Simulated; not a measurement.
# Pt_Al in AlN (P6_3mc), charge −1, part 2 of 2

Wanted: the geometry of Pt_Al at charge −1 in AlN (P6_3mc), and the states that it brings. We take a cell of 72 host atoms with 1 Al taken out and 1 Pt put in.

Plane-wave PAW DFT, r2SCAN; relaxation and single points of a defect supercell at fixed charge in a uniform background.

So far: The structure; Geometry, r2SCAN.

### Step 3. Single point on the relaxed structure

Level of this step: plane-wave PAW DFT, r2SCAN; single point of a charged defect supercell on the structure relaxed with r2SCAN; PAW set soft_1.

The relaxed structure is kept and the sampling changed to a 2×2×2 shifted mesh. This run also reports how far each state near the gap is spread, and the spin density at the nuclei.

The sampling is now a 2×2×2 shifted mesh.

qm1_M2.point/input.yaml reads:

```yaml
crystal:
  checkpoint: "../qm1_M2.relax.run"
  host: checkpoint
total_charge: -1
basis:
  ecutwfc: 500
  xc_grid: 2
hamiltonian:
  xc: r2scan
  pseudopotentials: { kind: paw, paw: { folder: soft_1 } }
kpoints:
  mp_grid: { grid: [2, 2, 2], shift: [0.5, 0.5, 0.5] }
magnetization:
  spin_polarized: true
  initial_magnetization: 2
  spin_locking: { lock_magnetization: hard }
scf:
  occupations: { method: fermi_dirac, width: 0.01 }
  max_iter: 100
output:
  forces: true
  eigenvalues: true
  charged_corrections:
    epsilon: [4.49, 4.49, 4.72]
    static_epsilon: [8.15, 8.15, 9.65]
    defect_position: [0.444444, 0.555556, 0.499602]
  eigenstates: { localisation: true }
  populations: true
  efg: {}
checkpoint:
  read: "../qm1_M2.relax.run"
  write: "../qm1_M2.point.run"
  compress: false
  write_wavefunctions: false
  write_every: 100000
```

Started as:

```
$ dft run input.yaml --threads 4 --pin off --max-ram 7536MiB --backend cpu --events-out ev --progress --plain --runs-dir out
```

Numbers of over 12 decimals in the logs are rounded to 6 here.

The log of the run:

```text
[...]
crystal.checkpoint: the structure is that of <dir>, a `relax` run, at its step 8: its result, under r2scan at a charge of -1 e; 72 atoms read, 0 with a starting moment; crystal.structure_sha256 for this input is
Pt: output.efg is read without spin–orbit coupling, which moves field gradients at and beside such atoms by some per cent and up to a factor of two; PAW files take it under magnetization.noncollinear and magnetization.spin_orbit
[...]
Crystal: 72 atoms, lattice volume = 748.907 Å³
Basis set: ecut = 500 eV, 18913 PW (Γ), exchange–correlation on 144×144×150 points (8 copies of the dense FFT grid, shifted against one another)
Bands: 225, of which v1, the nominal top of the filled ones, is band 152 counted from 1 (151 counted from 0)
Symmetry: 1 space group operations
[...]
k-points: 4 of 8 (time reversal used)
[...]
Stability of the state it starts from, as read at its close in the collinear treatment: not read, because the mixer in use, unlike msr1, does not test its closes by its own steps (another_mixer); its run was given moments
Starting moments: Σ|m| = 2 μB on 72 of 72 sites; this step starts from the density that it was given
[...]
SCF iter  12: F=-45405.986272 eV  HF=-45405.986272 eV  |F-HF|=8.44e-10  |Δ(HF+E_count)|=   2.33e-8  Δρ=7.08e-7 (↑5.19e-7 ↓7.08e-7)  dr2=6.77e-9  dr2_τ=1.32e-10  dr2_m=9.16e-10  M=2.000 μB ∫|m|=2.140 μB  ethr=6.12e-12  ⟨swp⟩=4.5  Hψ=4396  notcnv=0
SCF 1 converged in 12 iterations: F = -45405.986272 eV  dr2 = 6.77e-9
[...]
this state was not tested for a lower state beside it, because the mixer in use, unlike msr1, does not test its closes by its own steps (another_mixer; see scf.mixing.algorithm and scf.lower_state_search)
SCF converged after 12 iterations
Magnetization: 2.0000 μB (153.0000 up, 151.0000 down)
Absolute magnetization: 2.1428 μB (∫|ρ↑−ρ↓|, with the PAW one-centre terms)
[...]
Per-site moments (μB) at R_I (Å): [(5.033957457966169e-5, 0.775475), (0.000544427, 0.743408), (-0.000325382, 0.775736), [... 69 left out ...]
Free energy (F): -45405.986272 eV
[...]
Internal energy: -45405.986272 eV  (E = F + TS)
E sigma→0 (E₀):  -45405.986272 eV
Fermi energy:    9.737540 (↑ 10.912189, ↓ 9.737540) eV
[...]
--- Forces (eV/Å), atoms counted from 1 ---
  atom   1  Al     0.02870456    -0.01711372    -0.02067427
  atom   2  Al    -0.01866409    -0.01555166    -0.00401656
  [... 8 atoms left out ...]
  atom  11  N      0.00666359     0.06057675    -0.03428292
  [... 14 atoms left out ...]
  atom  26  Al    -0.02073399     0.02557927    -0.02709684
  [... 6 atoms left out ...]
  atom  33  Al     0.02673683    -0.02085213    -0.02006346
  atom  34  Pt     0.06491621    -0.00233079     0.01384958
  atom  35  N      0.03645719    -0.06630388     0.01892715
  [... 1 atom left out ...]
  atom  37  Al     0.02421634    -0.02957484    -0.02334593
  [... 2 atoms left out ...]
  atom  40  N     -0.05448392     0.01093930     0.05024510
  [... 2 atoms left out ...]
  atom  43  N     -0.11994453     0.01206238    -0.07390095
  [... 1 atom left out ...]
  atom  45  Al     0.01749167    -0.01261385    -0.01219469
  [... 12 atoms left out ...]
  atom  58  Al    -0.01378534     0.00886209    -0.02416997
  [... 14 atoms left out ...]
  max |Σ_I F_I| component: 2.85e-2 eV/Å
--- PAW observables at the nuclei: V_zz in 10²¹ V/m², potentials from the cell's mean, atoms counted from 1 ---
  [... 20 lines on atoms farther from the defect left out ...]
  atom  11  N  V_zz =    +3.412334   η = 0.3286   by run symmetry: allowed
            electrostatic potential = -517.394518 V   contact ρ = 1411.582155 e/Å³   contact ρ_s (e/Å³): all electrons +0.199226, valence +0.334350
  [... 28 lines on atoms farther from the defect left out ...]
  atom  26  Al V_zz =    -1.243323   η = 0.4918   by run symmetry: allowed
[...]
atom  33  Al V_zz =    -0.714899   η = 0.3888   by run symmetry: allowed
[...]
atom  34  Pt V_zz =   -36.235096   η = 0.9777   by run symmetry: allowed
[...]
atom  35  N  V_zz =    +4.609118   η = 0.2430   by run symmetry: allowed
[...]
atom  37  Al V_zz =    -1.355028   η = 0.7938   by run symmetry: allowed
[...]
atom  40  N  V_zz =    +4.474415   η = 0.1005   by run symmetry: allowed
[...]
atom  43  N  V_zz =    +2.970332   η = 0.2962   by run symmetry: allowed
[...]
atom  45  Al V_zz =    -1.386428   η = 0.8120   by run symmetry: allowed
[...]
atom  58  Al V_zz =    -1.230289   η = 0.4542   by run symmetry: allowed
[...]
F Makov-Payne    = n/a  (the rows are of the electrons' constant alone; dft place-levels tells what screens the charge)
[...]
--- Band table (eV; the first three rows and the last of 8) ---
[...]
[... further k-points left out ...]
--- Löwdin populations: 72 sites ---
  site symbol       q [e]    m [muB]
     0     Al      1.8705     0.0002
     1     Al      1.8933    -0.0041
  [... 8 atoms left out ...]
    10      N      6.0541     0.1369
  [... 14 atoms left out ...]
    25     Al      1.8869     0.0002
  [... 6 atoms left out ...]
    32     Al      1.8843     0.0013
    33     Pt     17.1166     1.0024
    34      N      6.0070     0.2728
  [... 1 atom left out ...]
    36     Al      1.8754     0.0010
  [... 2 atoms left out ...]
    39      N      6.0105     0.2242
  [... 2 atoms left out ...]
    42      N      6.0609     0.1079
  [... 1 atom left out ...]
    44     Al      1.8897     0.0006
  [... 12 atoms left out ...]
    57     Al      1.8880     0.0031
  [... 14 atoms left out ...]
  spilling = 0.008481 (of n_electrons = 304.000000)
```

Wall time 3.7 min (4 threads of Arm Neoverse V1, shared host); peak memory 4.7 GiB.

Reading the cycles: dr2 is the Hartree energy of the density residual (eV), the measure of convergence; HF is the Harris–Foulkes estimate of the energy, which meets the free energy F at convergence.

Under r2SCAN at a 2×2×2 shifted mesh the largest force component on this structure is 0.12 eV/Å, so it isn't at rest in these settings.

From eigenstates.tsv, first k-point; energies on the run's zero. The participation number counts the atoms that a state is spread over, of 72; bands count from 0.

| spin | band | energy (eV) | occupation | participation | largest share on | share |
| --- | --- | --- | --- | --- | --- | --- |
| down | 145 | 6.811 | 1.00 | 40.3 | N27 | 0.05 |
| down | 146 | 6.846 | 1.00 | 35.4 | N51 | 0.05 |
| down | 147 | 6.942 | 1.00 | 42.4 | N51 | 0.05 |
| down | 148 | 7.977 | 1.00 | 3.0 | Pt34 | 0.56 |
| down | 149 | 8.063 | 1.00 | 3.0 | Pt34 | 0.56 |
| down | 150 | 9.235 | 1.00 | 3.6 | Pt34 | 0.49 |
| down | 151 | 9.975 | 0.00 | 3.7 | Pt34 | 0.48 |
| down | 152 | 10.153 | 0.00 | 3.5 | Pt34 | 0.51 |
| down | 153 | 13.175 | 0.00 | 65.6 | Al54 | 0.02 |
| down | 154 | 13.228 | 0.00 | 60.1 | Pt34 | 0.05 |
| down | 155 | 13.254 | 0.00 | 62.4 | Al38 | 0.03 |
| up | 147 | 6.904 | 1.00 | 43.7 | N51 | 0.05 |
| up | 148 | 7.745 | 1.00 | 3.3 | Pt34 | 0.53 |
| up | 149 | 7.771 | 1.00 | 3.3 | Pt34 | 0.53 |
| up | 150 | 8.632 | 1.00 | 4.6 | Pt34 | 0.39 |
| up | 151 | 8.877 | 1.00 | 4.7 | Pt34 | 0.41 |
| up | 152 | 8.990 | 1.00 | 3.9 | Pt34 | 0.47 |
| up | 153 | 12.988 | 0.00 | 25.2 | Pt34 | 0.14 |
| up | 154 | 13.181 | 0.00 | 66.3 | Al1 | 0.02 |
| up | 155 | 13.238 | 0.00 | 62.3 | Al38 | 0.03 |
| up | 156 | 13.435 | 0.00 | 62.1 | Al22 | 0.03 |
| up | 157 | 13.513 | 0.00 | 63.1 | Al57 | 0.03 |

Under r2SCAN at the first k-point of a 2×2×2 shifted mesh, the highest filled state is spin down, spread over 4 of 72 atoms, and the lowest empty one, 0.74 eV above it, is spin down, spread over 4 of 72 atoms.

Löwdin populations of the atoms near the centre, and their excess over far atoms of the same element, which can also hold differences between inequivalent host sites (the log counts sites from 0):

| atom | distance from the centre (Å) | electrons | excess |
| --- | --- | --- | --- |
| Pt34 | 0.14 | 17.117 | - |
| N35 | 2.05 | 6.007 | -0.070 |
| N40 | 2.16 | 6.011 | -0.067 |
| N11 | 2.18 | 6.054 | -0.023 |
| N43 | 2.20 | 6.061 | -0.016 |
| Al58 | 3.08 | 1.888 | 0.018 |
| Al45 | 3.08 | 1.890 | 0.019 |
| Al26 | 3.09 | 1.887 | 0.016 |

The largest moments in the atoms' spheres: Pt34 0.77, N35 0.17, N40 0.14, N11 0.09, N43 0.07, N36 0.03 μB.

Contact couplings A = (2/3) μ0 ge μB gN μN ρs / (2S h), for each element's most abundant magnetic isotope:

| atom | isotope | distance from the centre (Å) | contact spin density (e/Å³) | A (MHz) |
| --- | --- | --- | --- | --- |
| Pt34 | 195Pt | 0.14 | -5.99 | -432.9 |
| N35 | 14N | 2.05 | 0.630 | 15.1 |
| N40 | 14N | 2.16 | 0.519 | 12.4 |
| Al38 | 27Al | 4.94 | 0.0756 | 6.5 |
| Al66 | 27Al | 3.13 | 0.0728 | 6.3 |
| N36 | 14N | 3.10 | 0.244 | 5.8 |
| N11 | 14N | 2.18 | 0.199 | 4.8 |
| Al26 | 27Al | 3.09 | -0.0523 | -4.5 |
| Al58 | 27Al | 3.08 | -0.0492 | -4.2 |
| Al2 | 27Al | 3.14 | 0.0428 | 3.7 |

From the caveats of place-levels on the r2SCAN run of this state at a 2×2×2 shifted mesh, each cut to its opening words:

- charge −1 (2 μB): flagged: stability check not made

### Step 4. What came out

```json
{"charge": "−1", "total moment": "2.00 μB, locked in the input", "energy gained in the first finished relaxation of this state as set up": "5.58 eV, from the randomly displaced start", "largest displacement from the ideal sites": "0.32 Å", "neighbours of Pt34": "N 2.12, N 2.14, N 2.17, N 2.18, Al 2.99, Al 3.01, Al 3.04, Al 3.06, Al 3.07, Al 3.07 Å", "correction by place-levels, image charge and alignment (r2SCAN)": "-0.07 eV", "move of Pt34 off its site": "0.14 Å", "highest filled state at the first k-point": "spin down, spread over 4 of 72 atoms", "lowest empty state at the first k-point": "0.74 eV above it, spin down, spread over 4 of 72 atoms", "largest moment in an atom's sphere": "0.77 μB on Pt34", "largest contact hyperfine coupling": "-433 MHz (195Pt, Pt34)"}
```

In words: At charge −1 the cell relaxes by 5.58 eV from its start (a figure that depends in part on that start) in its first finished relaxation; after the last one (r2SCAN) atoms stand up to 0.32 Å from the ideal sites; at the first k-point the highest filled state is spread over 4 of 72 atoms and the lowest empty one lies 0.74 eV above it. place-levels (r2SCAN) holds charge −1 at 2 μB (lowest) and 0 μB (0.23 eV over the lowest), and puts (0/−1) at 2.25 eV above the valence top, with a gap of 4.88 eV. The energy fell by 5.582 eV from the randomly displaced start; against the sites as typed, N43 ends farthest off, by 0.32 Å, once the mean shift is taken out. Against a neutral run at the same places, place-levels reads the difference in charge as narrow (1.33 Å where it is widest against the cell, wide from 1.40 Å); the carrier so read can be that of either run. What this leaves open: r2SCAN makes the gap too small and tends to spread out bound carriers; spin–orbit coupling, which can matter with heavy atoms, is left out; force components of up to 0.12 eV/Å remain in a run at the final settings.

[Logs are printed without paths, hosts, clocks, repeated set-up lines and the standing remarks that a program may print on its own settings, such as how far it seeks lower states.]

[Hosts, paths, dates, database ids (printed as entryN), source tags and the programs' standing remarks are cut or masked in the printed files.]

[A defect's name tells the site on which it was built; relaxed atoms can leave that site.]

[For some hosts the program warned that the k-mesh of the response run may be too coarse for force constants and the static dielectric constant; such warnings are not shown here.]
